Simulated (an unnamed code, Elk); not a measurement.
## LuTlTeSe (model structure): what the settings do to the optical spectrum

How far do the settings move the optical read-outs of LuTlTeSe (model structure)? The cell was made here by substitution or stacking, whether or not such a phase is known. It was built so: 1 of the 2 Te atoms of the cell replaced by Se in the R-3m structure of LuTlTe2. The cell is first relaxed with the unnamed code.

Program: Elk 11.2.3 (patched build). Level of theory: DFT, PBEsol, all-electron APW+lo, Dirac cores, scalar-relativistic bands, independent-particle optical response without local fields. Results are calculated unless marked as measured.

### 1. The structure

Symmetry: R3m, No. 160, trigonal system. Conventional cell: a = 4.258 Å, b = 4.258 Å, c = 23.748 Å, α = 90.00°, β = 90.00°, γ = 120.00°. Nearest to Tl lie 3 Te at 3.37 Å and 3 Se at 3.37 Å. Nearest to Lu lie 3 Se at 2.96 Å and 3 Te at 2.96 Å. Nearest to Te lie 3 Lu at 2.96 Å and 3 Tl at 3.37 Å. Nearest to Se lie 3 Lu at 2.96 Å and 3 Tl at 3.37 Å. 1 of the 2 Te atoms of the cell replaced by Se in the R-3m structure of LuTlTe2. Farther neighbours and most contacts between anions are not listed.

### 2. Relaxation

Spectra hang on bond lengths, so the cell is first brought to its minimum.

This step: DFT, PBEsol, plane-wave PAW, default files, scalar-relativistic, relaxation (unnamed code).

Contents of input.yaml:

```yaml
crystal:
  lattice:
    - [2.12920797, 1.2292988, 7.91600688]
    - [-2.12920797, 1.2292988, 7.91600688]
    - [0.0, -2.45859759, 7.91600688]
  atoms:
    - { symbol: Tl, position: [0.0, 0.0, 0.0] }
    - { symbol: Lu, position: [0.5, 0.5, 0.5] }
    - { symbol: Te, position: [0.76399679, 0.76399679, 0.76399679] }
    - { symbol: Se, position: [0.23600321, 0.23600321, 0.23600321] }
kpoints:
  mp_grid: { grid: [6, 6, 6] }
scf:
  occupations: { method: fermi_dirac, width: 0.05 }
hamiltonian:
  xc: pbesol
output:
  forces: true
  stress: true
relax:
  f_tol: 0.02
  max_steps: 50
  cell: {}
```

Started as:

```console
dft run input.yaml --threads 2 --pin off --max-ram 5120MiB --backend cpu --events-out ev --progress --plain --runs-dir out
```

Numbers of over 12 decimals in the logs are rounded to 6 here.

The program printed:

```text
[...]
cell:  # Å, volume = 117.4167 Å³
    - [2.081671, 1.201853, 7.821946]
    - [-2.081671, 1.201853, 7.821946]
    - [0, -2.403707, 7.821946]
  atoms:
    - { symbol: Tl, position: [-0.00227806, -0.00227806, -0.00227806] }
    - { symbol: Lu, position: [0.505809, 0.505809, 0.505809] }
    - { symbol: Te, position: [0.762273, 0.762273, 0.762273] }
    - { symbol: Se, position: [0.234196, 0.234196, 0.234196] }
[key lines of the parts left out:]
SCF converged after 8 iterations
Free energy (F): -38237.346387 eV
Fermi energy:    10.557110 eV
P = ⅓ Tr σ = -0.0095 GPa (-0.095 kbar)
```

The job ended after 60 s (2 threads of Arm Neoverse V2, shared host; peak memory 0.49 GiB).

Relaxation path:

```
step  energy less that of the first step (eV)  largest force component (eV/Å)  pressure (GPa)  volume (Å³)
   1                                   0.0000                          1.4541           -2.11       124.32
   2                                  -0.1571                          0.6169           -0.81       120.07
   3                                  -0.1879                          0.0347           -0.40       118.65
   4                                  -0.1894                          0.0106           -0.24       118.09
   5                                  -0.1903                          0.0082            0.00       117.42
  6*                                  -0.1891                          0.0080           -0.01       117.42
```

Relaxation steps marked * repeat the geometry before them on a plane-wave basis chosen anew for their cell, so energy and pressure can jump there.

The run keeps the 6 symmetry operations that it works with, so distortions that break them were not tested.

```
conventional cell, symmetrised  before   after  change
                         a (Å)   4.258   4.163  -2.2 %
                         b (Å)   4.258   4.163  -2.2 %
                         c (Å)  23.748  23.466  -1.2 %
              volume (Å³/atom)   31.08   29.35  -5.6 %
```

The atoms that moved most (Å, as changes of fractional coordinates times the final cell):

```
atom     dx     dy      dz  length
 Lu2  0.000  0.000   0.136   0.136
 Tl1  0.000  0.000  -0.053   0.053
 Se4  0.000  0.000  -0.042   0.042
 Te3  0.000  0.000  -0.040   0.040
```

Final coordinates:

```cif
data_structure
_symmetry_space_group_name_H-M 'P 1'
_symmetry_Int_Tables_number 1
_cell_length_a 8.1829
_cell_length_b 8.1829
_cell_length_c 8.1829
_cell_angle_alpha 29.475
_cell_angle_beta 29.475
_cell_angle_gamma 29.475
_cell_volume 117.42
loop_
_atom_site_label
_atom_site_type_symbol
_atom_site_fract_x
_atom_site_fract_y
_atom_site_fract_z
_atom_site_occupancy
Tl1 Tl 0.99772 0.99772 0.99772 1
Lu2 Lu 0.50581 0.50581 0.50581 1
Te3 Te 0.76227 0.76227 0.76227 1
Se4 Se 0.23420 0.23420 0.23420 1
```

The relaxation ends with a largest force component of 0.0080 eV/Å and a pressure of -0.01 GPa.

### 3. Ground state

The self-consistent density comes first; it also tells whether there is a gap, which decides the occupations and the need for a Drude term.

This step: DFT, PBEsol, all-electron APW+lo, Dirac cores, scalar-relativistic bands, ground state (Elk 11.2.3 (patched build)).

Contents of elk.in:

```
tasks
  0
  120

xctype
  22

nempty
  8

lorbcnd
  .true.

rgkmax
  7.0

swidth
  0.0018375

maxscl
  100

epsengy
  1e-05

sppath
  './'

avec
  3.9337885268 2.2711738679 14.7813360692
  -3.9337885268 2.2711738679 14.7813360692
  0.0000000000 -4.5423477266 14.7813360707

atoms
  4
  'Tl.in'
  1
  0.9977219419 0.9977219419 0.9977219419   0.000 0.000 0.000
  'Lu.in'
  1
  0.5058093038 0.5058093038 0.5058093038   0.000 0.000 0.000
  'Te.in'
  1
  0.7622730340 0.7622730340 0.7622730340   0.000 0.000 0.000
  'Se.in'
  1
  0.2341957203 0.2341957203 0.2341957203   0.000 0.000 0.000

ngridk
  6 6 6

vkloff
  0.2500 0.5000 0.6250
```

Started as:

```console
OMP_NUM_THREADS=2 elk
```

The program printed:

```text
┌─────────────────────────┐
│ Elk code version 11.2.3 │
└─────────────────────────┘

All units are atomic (Hartree, Bohr, etc.)

┌─────────────────────────────────────────────────┐
│ Ground-state run starting from atomic densities │
└─────────────────────────────────────────────────┘

Lattice vectors :
   3.933788527       2.271173868       14.78133607
  -3.933788527       2.271173868       14.78133607
   0.000000000      -4.542347727       14.78133607

Reciprocal lattice vectors :
  0.7986175749      0.4610820719      0.1416918668
[...]
species : 1 (Tl)
[...]
species : 2 (Lu)
[...]
species : 3 (Te)
   atom 1                    :    50.08026740     (  0.4091195730E-03)
  species : 4 (Se)
   atom 1                    :    32.55190558     (  0.5920140893E-04)
 total in muffin-tins        :    231.3177317
 total calculated charge     :    237.9977210
 total charge                :    238.0000000
 error                       :   0.2278997049E-02

┌──────────────────────────────┐
│ Self-consistent loop stopped │
└──────────────────────────────┘

Warning : core states of species 3 leak from the muffin-tin :   0.4091195730E-03

Wrote STATE.OUT
[key lines of the parts left out:]
total energy                :     -44082.524177859
```

This step gave:

| Quantity | Value |
| --- | --- |
| total energy | -44083 Ha |
| Fermi energy | 5.658 eV |
| DOS at the Fermi level | 3.82e-4 states/eV/cell |
| gap on the k-mesh | 0.7871 eV |
| direct gap on the mesh | 1.851 eV |

There is a gap, 0.79 eV on this mesh (points off the mesh can give less), so no carriers' term is needed.

### 4. Independent particles

With the density converged, the vertical transitions are summed over the zone.

This step: DFT, PBEsol, all-electron APW+lo, Dirac cores, scalar-relativistic bands, independent-particle optical response without local fields (Elk 11.2.3 (patched build)).

elk.in: that of step 3 with these lines changed.

```diff
@@ -1,4 +1,7 @@
 tasks
-  0
-  120
+  121
+
+optcomp
+  1 1
+  3 3
 
@@ -17,9 +20,7 @@
 swidth
-  0.0018375
+  0.0036749
 
-maxscl
-  100
-
-epsengy
-  1e-05
+wplot
+  400 100 0
+  0.0 0.73499
```

Started as:

```console
OMP_NUM_THREADS=2 elk
```

The program printed:

```text
┌─────────────────────────────────┐
│ Elk code version 11.2.3 started │
└─────────────────────────────────┘

Info(readinput): the functional depends on the density's gradient
 muffin-tin radial points multiplied by    2.00000
 (not where nrmtscf is given)

┌────────────────────┐
│ Current task : 121 │
└────────────────────┘

Info(findsymcrys): atomic basis shift (lattice) :
  0.2278058100E-02  0.2278058100E-02  0.2278058100E-02
See GEOMETRY.OUT for new atomic positions

Info(dielectric):
 dielectric tensor written to EPSILON_ij.OUT
 optical conductivity written to SIGMA_ij.OUT
 for components
  i = 1, j = 1
  i = 3, j = 3

┌──────────────────┐
│ Elk code stopped │
└──────────────────┘
```

Numbers from this step:

| Item | Value |
| --- | --- |
| electronic dielectric constant ε∞, mean over x, y and z (by symmetry where fewer were run) | 10.80 |

The Im ε has structure finer than the step of the table below, so its rows give means over 1 eV, whole bins alone (the curve runs from 0 to 18.3 eV). Peaks (eV: height): E ∥ x 2.7: 20.7, 3.8: 16.6; E ∥ z 3.6: 27.7.

Sum at mesh points, not converged in k; values under the direct gap are tails of Lorentzian lines. Im ε against photon energy; means over each step:

```
photon energy (eV)  E ∥ x  E ∥ z
                 1  0.197  0.197
                 2   2.27   1.76
                 3   13.8   14.9
                 4   15.5   21.9
                 5   10.4   11.1
                 6   4.89   4.13
                 7   3.83   2.02
                 8   3.86   1.78
                 9   2.62   2.13
                10   1.86   2.22
                11   1.36   1.63
                12   1.09  0.993
                13   1.03  0.903
                14  0.888   1.01
                15  0.722  0.823
                16  0.436  0.435
                17  0.399  0.339
```

### 5. RPA with local fields

The induced potential is part of this response.

This step: DFT, PBEsol, all-electron APW+lo, Dirac cores, scalar-relativistic bands, RPA, optical limit (Elk 11.2.3 (patched build)).

elk.in: that of step 4 with these lines changed.

```diff
@@ -1,3 +1,9 @@
 tasks
-  121
+  320
+
+fxctype
+  1
+
+gmaxrf
+  2
```

Started as:

```console
OMP_NUM_THREADS=2 elk
```

The program printed:

```text

```

The run was cut off at its time limit.

### 6. Loss at finite momentum

At finite momentum transfer the loss function −Im 1/ε shows plasmons and single-particle transitions.

This step: DFT, PBEsol, all-electron APW+lo, Dirac cores, scalar-relativistic bands, linear-response TDDFT with the ALDA kernel, finite momentum transfer (Elk 11.2.3 (patched build)).

elk.in: that of step 5 with these lines changed.

```diff
@@ -4,3 +4,3 @@
 fxctype
-  1
+  3
 
@@ -9,5 +9,4 @@
 
-optcomp
-  1 1
-  3 3
+vecql
+  0.3333333333 0.0000000000 0.0000000000
 
@@ -30,3 +29,3 @@
   400 100 0
-  0.0 0.73499
+  0.0 1.10248
```

Started as:

```console
OMP_NUM_THREADS=2 elk
```

The program printed:

```text
┌─────────────────────────────────┐
│ Elk code version 11.2.3 started │
└─────────────────────────────────┘

Info(readinput): the functional depends on the density's gradient
 muffin-tin radial points multiplied by    2.00000
 (not where nrmtscf is given)

┌────────────────────┐
│ Current task : 320 │
└────────────────────┘

Info(findsymcrys): atomic basis shift (lattice) :
  0.2278058100E-02  0.2278058100E-02  0.2278058100E-02
See GEOMETRY.OUT for new atomic positions
```

The run was cut off at its time limit.

### 7. Scissors of 1 eV

A scissors shift moves all empty bands up rigidly, as a cheap stand-in for the quasiparticle correction.

This step: DFT, PBEsol, all-electron APW+lo, Dirac cores, scalar-relativistic bands, independent-particle optical response without local fields (Elk 11.2.3 (patched build)).

elk.in: that of step 6 with these lines changed.

```diff
@@ -1,12 +1,7 @@
 tasks
-  320
+  121
 
-fxctype
-  3
-
-gmaxrf
-  2
-
-vecql
-  0.3333333333 0.0000000000 0.0000000000
+optcomp
+  1 1
+  3 3
 
@@ -29,3 +24,6 @@
   400 100 0
-  0.0 1.10248
+  0.0 0.73499
+
+scissor
+  0.036749
```

Started as:

```console
OMP_NUM_THREADS=2 elk
```

The program printed:

```text
┌─────────────────────────────────┐
│ Elk code version 11.2.3 started │
└─────────────────────────────────┘

Info(readinput): the functional depends on the density's gradient
 muffin-tin radial points multiplied by    2.00000
 (not where nrmtscf is given)

Info(elk): several copies of Elk may be running in this path
(this could be intentional, or result from a previous crash,
 or arise from an incorrect MPI compilation)

┌────────────────────┐
│ Current task : 121 │
└────────────────────┘

Info(findsymcrys): atomic basis shift (lattice) :
  0.2278058100E-02  0.2278058100E-02  0.2278058100E-02
See GEOMETRY.OUT for new atomic positions

Info(dielectric):
 dielectric tensor written to EPSILON_ij.OUT
 optical conductivity written to SIGMA_ij.OUT
 for components
  i = 1, j = 1
  i = 3, j = 3

┌──────────────────┐
│ Elk code stopped │
└──────────────────┘
```

This step gave:

```
electronic dielectric constant ε∞, mean over x, y and z (by symmetry where fewer were run) : 8.831
```

The Im ε, E ∥ x has structure finer than the step of the table below, so its rows give means over 1 eV, whole bins alone (the curve runs from 0 to 18.3 eV). Peaks (eV: height): base run 2.7: 20.7, 3.8: 16.6; scissors of 1 eV 3.7: 20.7, 4.8: 16.6.

The runs together, line E ∥ x. The Im ε, E ∥ x by photon energy; means over each step:

```
photon energy (eV)  base run  scissors of 1 eV
                 1     0.197            0.0752
                 2      2.27             0.236
                 3      13.8              2.30
                 4      15.5              13.8
                 5      10.4              15.5
                 6      4.89              10.4
                 7      3.83              4.89
                 8      3.86              3.84
                 9      2.62              3.86
                10      1.86              2.62
                11      1.36              1.86
                12      1.09              1.36
                13      1.03              1.09
                14     0.888              1.03
                15     0.722             0.889
                16     0.436             0.723
                17     0.399             0.436
```

ε∞ goes from 10.8 to 8.83.

### 8. Broadening, 0.05 eV

The broadening is typed; it stands in for lifetimes and for the finite mesh, and it sets peak heights.

elk.in: that of step 7 with these lines changed.

```diff
@@ -20,3 +20,3 @@
 swidth
-  0.0036749
+  0.0018375
 
@@ -25,5 +25,2 @@
   0.0 0.73499
-
-scissor
-  0.036749
```

Started as:

```console
OMP_NUM_THREADS=2 elk
```

The program printed:

```text
┌─────────────────────────────────┐
│ Elk code version 11.2.3 started │
└─────────────────────────────────┘

Info(readinput): the functional depends on the density's gradient
 muffin-tin radial points multiplied by    2.00000
 (not where nrmtscf is given)

┌────────────────────┐
│ Current task : 121 │
└────────────────────┘

Info(findsymcrys): atomic basis shift (lattice) :
  0.2278058100E-02  0.2278058100E-02  0.2278058100E-02
See GEOMETRY.OUT for new atomic positions

Info(dielectric):
 dielectric tensor written to EPSILON_ij.OUT
 optical conductivity written to SIGMA_ij.OUT
 for components
  i = 1, j = 1
  i = 3, j = 3

┌──────────────────┐
│ Elk code stopped │
└──────────────────┘
```

This step gave:

- electronic dielectric constant ε∞, mean over x, y and z (by symmetry where fewer were run): 10.80

The Im ε, E ∥ x has structure finer than the step of the table below, so its rows give means over 0.5 eV, whole bins alone (the curve runs from 0 to 18.3 eV). Peaks (eV: height): base run 2.70: 20.7, 3.80: 16.6; broadening, 0.05 eV 2.70: 25.8, 3.80: 18.1.

The runs together, line E ∥ x. The Im ε, E ∥ x by photon energy; means over each step:

```
photon energy (eV)  base run  broadening, 0.05 eV
               0.5    0.0774               0.0390
               1.0     0.185               0.0926
               1.5     0.407                0.205
               2.0      1.42                0.888
               2.5      11.4                 12.4
               3.0      13.1                 13.1
               3.5      13.6                 13.7
               4.0      16.2                 16.9
               4.5      14.0                 14.5
               5.0      10.0                 9.99
               5.5      7.19                 7.23
               6.0      4.69                 4.55
               6.5      3.55                 3.36
               7.0      3.84                 3.81
               7.5      4.64                 4.82
               8.0      3.73                 3.71
               8.5      2.93                 2.89
               9.0      2.67                 2.69
               9.5      2.24                 2.22
              10.0      1.86                 1.85
              10.5      1.51                 1.47
              11.0      1.39                 1.38
              11.5      1.16                 1.13
              12.0      1.09                 1.08
              12.5      1.10                 1.08
              13.0      1.06                 1.07
              13.5     0.888                0.869
              14.0     0.908                0.915
              14.5     0.798                0.787
              15.0     0.759                0.772
              15.5     0.539                0.523
              16.0     0.429                0.415
              16.5     0.410                0.399
              17.0     0.406                0.404
              17.5     0.361                0.355
              18.0     0.339                0.336
```

ε∞ stays at 10.8.

### 9. Long-range kernel, α = 0.5 with scissors of 1.5 eV

The long-range kernel −α/q² adds an attraction of electron and hole with one typed parameter; it suits continuum excitons, not bound series.

This step: DFT, PBEsol, all-electron APW+lo, Dirac cores, scalar-relativistic bands, linear-response TDDFT with the long-range kernel, α = 0.5, optical limit (Elk 11.2.3 (patched build)).

elk.in: that of step 8 with these lines changed.

```diff
@@ -1,3 +1,9 @@
 tasks
-  121
+  320
+
+fxctype
+  200
+
+gmaxrf
+  2
 
@@ -6,2 +12,5 @@
   3 3
+
+fxclrc
+  0.5 0.0
 
@@ -20,3 +29,3 @@
 swidth
-  0.0018375
+  0.0036749
 
@@ -25,2 +34,5 @@
   0.0 0.73499
+
+scissor
+  0.055124
```

Started as:

```console
OMP_NUM_THREADS=2 elk
```

The program printed:

```text
┌─────────────────────────────────┐
│ Elk code version 11.2.3 started │
└─────────────────────────────────┘

Info(readinput): the functional depends on the density's gradient
 muffin-tin radial points multiplied by    2.00000
 (not where nrmtscf is given)

┌────────────────────┐
│ Current task : 320 │
└────────────────────┘

Info(findsymcrys): atomic basis shift (lattice) :
  0.2278058100E-02  0.2278058100E-02  0.2278058100E-02
See GEOMETRY.OUT for new atomic positions
```

The run was cut off at its time limit.

(Continued in part 2 of 2.)

[Machine, clock and banner lines and Python warnings are left out of the logs.]

[Logs are printed without paths, hosts, clocks, repeated set-up lines and the standing remarks that a program may print on its own settings, such as how far it seeks lower states.]

[Hosts, paths, dates, database ids (printed as entryN), source tags and the programs' standing remarks are cut or masked in the printed files.]
